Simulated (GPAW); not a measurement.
## CaO (P6_3/mmc): G0W0 on several meshes in GPAW

Aim: the GW shift of CaO (P6_3/mmc) against the k mesh.

Method: LDA and many-body steps on it, plane waves, in GPAW 26.7.0.

Most raw output is cut from this account.

## 1. The structure

Symmetry: P6_3/mmc, No. 194, hexagonal system. The conventional cell has a = 3.992 Å, b = 3.992 Å, c = 4.785 Å, α = 90.00°, β = 90.00°, γ = 120.00°. Nearest to Ca lie 5 O at 2.30 to 2.39 Å. Nearest to O lie 5 Ca at 2.30 to 2.39 Å. Farther neighbours and most contacts between anions are not listed.

Structure file:

```xyz
4
Lattice="3.9920 0.0000 0.0000 -1.9960 3.4572 0.0000 0.0000 0.0000 4.7848" Properties=species:S:1:pos:R:3 pbc="T T T"
Ca    0.0000    2.3048    3.5886
Ca    1.9960    1.1524    1.1962
O     0.0000    2.3048    1.1962
O     1.9960    1.1524    3.5886
```

The cell and positions are those that the Materials Project relaxed with its own functionals (PBE, PBE+U or r2SCAN), kept fixed. This is not the form that CaO usually takes at ambient conditions.

## 2. Empty states on the mesh, 3×3×4 mesh, 232 bands

This step: GPAW 26.7.0; DFT, LDA, plane waves, PAW.

The sums over transitions need many empty states on a uniform mesh; this step solves for them.

run.py

```python
import json
import numpy as np
from gpaw.mpi import world
from gpaw import GPAW

calc = GPAW('gs.gpw').fixed_density(kpts={'size': (3, 3, 4), 'gamma': True},
    parallel={'domain': 1, 'band': 1},
    txt='nscf.txt')
calc.diagonalize_full_hamiltonian(nbands=232)
calc.write('full.gpw', mode='all')
res = {}
kpts = calc.get_ibz_k_points()
res['kpts'] = kpts
res['eigenvalues'] = [calc.get_eigenvalues(kpt=k) for k in range(len(kpts))]
res['n_electrons'] = calc.get_number_of_electrons()

if world.rank == 0:
    with open('result.json', 'w') as f:
        json.dump(res, f, default=lambda x: x.tolist())
```

Launch:

```bash
$ mpirun -n 4 gpaw python run.py
```

Run time: 51 s. Hardware: 4 MPI ranks of Arm Neoverse V1, shared host; peak memory 2.2 GiB.

This step gave:

```
gap                                                           : 3.001 eV
k of the valence top                                          : 0, 0, 0
k of the conduction bottom                                    : 0, 0, 0
least direct gap                                              : 3.001 eV
k points computed                                             : 10
lowest point of the top converged band, above the valence top : 118.1721 eV
```

On this mesh the gap is 3.001 eV.

## 3. 3×3×4

Now the one-shot GW correction: screening in the RPA, then the self-energy of the levels asked for.

This step: G0W0 on LDA, plane waves, PAW.

run.py

```python
import json
import numpy as np
from gpaw.mpi import world
from gpaw.response.g0w0 import G0W0

gw = G0W0('full.gpw',
    filename='gw',
    kpts=[0],
    bands=(14, 18),
    ecut=78,
    nbands=103,
    integrate_gamma='WS',
    ppa=True)
gw.calculate()
res = {mode: {k: v for k, v in r.items() if k != 'sigma_eskwn'}
       for mode, r in gw.all_results.items()}

if world.rank == 0:
    with open('result.json', 'w') as f:
        json.dump(res, f, default=lambda x: x.tolist())
```

Launch:

```bash
$ mpirun -n 4 gpaw python run.py
```

It took 30 s on 4 MPI ranks; peak memory 1.1 GiB.

Numbers from this step:

```yaml
g0w0_gap_on_the_points_computed: 4.374 eV
least_direct_g0w0_gap_on_the_computed_points: 4.374 eV
z_at_the_valence_top: 0.7834
z_at_the_conduction_bottom: 0.8547
starting_gap_on_the_mesh: 3.001 eV
k_of_the_valence_top: 0, 0, 0
k_of_the_conduction_bottom: 0, 0, 0
```

The gap on the mesh goes from 3.00 eV to 4.37 eV, a correction of +1.37 eV.

## 4. Empty states on the mesh, 3×3×2 mesh, 113 bands

This step: DFT, LDA, plane waves, PAW.

run.py

```python
import json
import numpy as np
from gpaw.mpi import world
from gpaw import GPAW

calc = GPAW('gs.gpw').fixed_density(kpts={'size': (3, 3, 2), 'gamma': True},
    nbands=131,
    convergence={'bands': 113},
    txt='nscf.txt')
calc.write('full.gpw', mode='all')
res = {}
kpts = calc.get_ibz_k_points()
res['kpts'] = kpts
res['eigenvalues'] = [calc.get_eigenvalues(kpt=k) for k in range(len(kpts))]
res['n_electrons'] = calc.get_number_of_electrons()

if world.rank == 0:
    with open('result.json', 'w') as f:
        json.dump(res, f, default=lambda x: x.tolist())
```

Launch:

```bash
$ mpirun -n 4 gpaw python run.py
```

The job ended after 17 s (4 MPI ranks; peak memory 0.69 GiB; 66 s of CPU time).

Numbers from this step:

```
gap                                                           : 3.001 eV
k of the valence top                                          : 0, 0, 0
k of the conduction bottom                                    : 0, 0, 0
least direct gap                                              : 3.001 eV
k points computed                                             : 6
lowest point of the top converged band, above the valence top : 67.4182 eV
```

On this mesh the gap is 3.001 eV.

## 5. 3×3×2

This step: G0W0 on LDA, plane waves, PAW.

run.py

```python
import json
import numpy as np
from gpaw.mpi import world
from gpaw.response.g0w0 import G0W0

gw = G0W0('full.gpw',
    filename='gw',
    kpts=[0],
    bands=(14, 18),
    ecut=78,
    nbands=103,
    integrate_gamma='WS',
    ppa=True)
gw.calculate()
res = {mode: {k: v for k, v in r.items() if k != 'sigma_eskwn'}
       for mode, r in gw.all_results.items()}

if world.rank == 0:
    with open('result.json', 'w') as f:
        json.dump(res, f, default=lambda x: x.tolist())
```

Launch:

```bash
$ mpirun -n 4 gpaw python run.py
```

It took 13 s on 4 MPI ranks; peak memory 1.1 GiB.

Numbers from this step:

```yaml
g0w0_gap_on_the_points_computed: 4.389 eV
least_direct_g0w0_gap_on_the_computed_points: 4.389 eV
z_at_the_valence_top: 0.7816
z_at_the_conduction_bottom: 0.8533
starting_gap_on_the_mesh: 3.001 eV
k_of_the_valence_top: 0, 0, 0
k_of_the_conduction_bottom: 0, 0, 0
```

Against G0W0 in GPAW (3×3×4 mesh, 103 bands, screening to 78 eV, Godby-Needs plasmon pole), the gap moves by +0.015 eV.

## 6. The runs together

Times are wall times on 4 MPI ranks of Arm Neoverse V1, shared host, good to a factor of about two.

```csv
run,mesh,bands,screening cutoff (eV),DFT gap (eV),gap on the mesh (eV),direct (eV),time
3×3×4,3×3×4,103,78,3.001,4.374,4.374,30 s
3×3×2,3×3×2,103,78,3.001,4.389,4.389,13 s
```

## 7. Outcome

```yaml
3x3x4: 4.374 eV
3x3x2: 4.389 eV
known_limits: not at the basis limit; coarse k mesh
```

What this shows: 3×3×2: +0.015 eV against 3×3×4. Bands and cutoff are finite, so the gap is not at the basis limit. The miss can reach some tenths of an eV and take either sign; the mesh is an error of its own. These stock PAW sets were not made for GW. In the G0W0 runs levels were corrected at 1 k point alone, so a gap called «on the mesh» is the least over those, and an edge elsewhere would be missed. The 3×3×4 mesh is coarse for this cell, which bears on the long-range parts of exchange and screening.

[Paths, hosts, dates, memory and timing lines, banners, echoed tables and standing remarks are left out of the program output.]

[Logs are printed without paths, hosts, clocks, repeated set-up lines and the standing remarks that a program may print on its own settings, such as how far it seeks lower states.]

[Runs of the session that timed out or met a known fault of the program may be left out.]

[Hosts, paths, dates, database ids (printed as entryN), source tags and the programs' standing remarks are cut or masked in the printed files.]
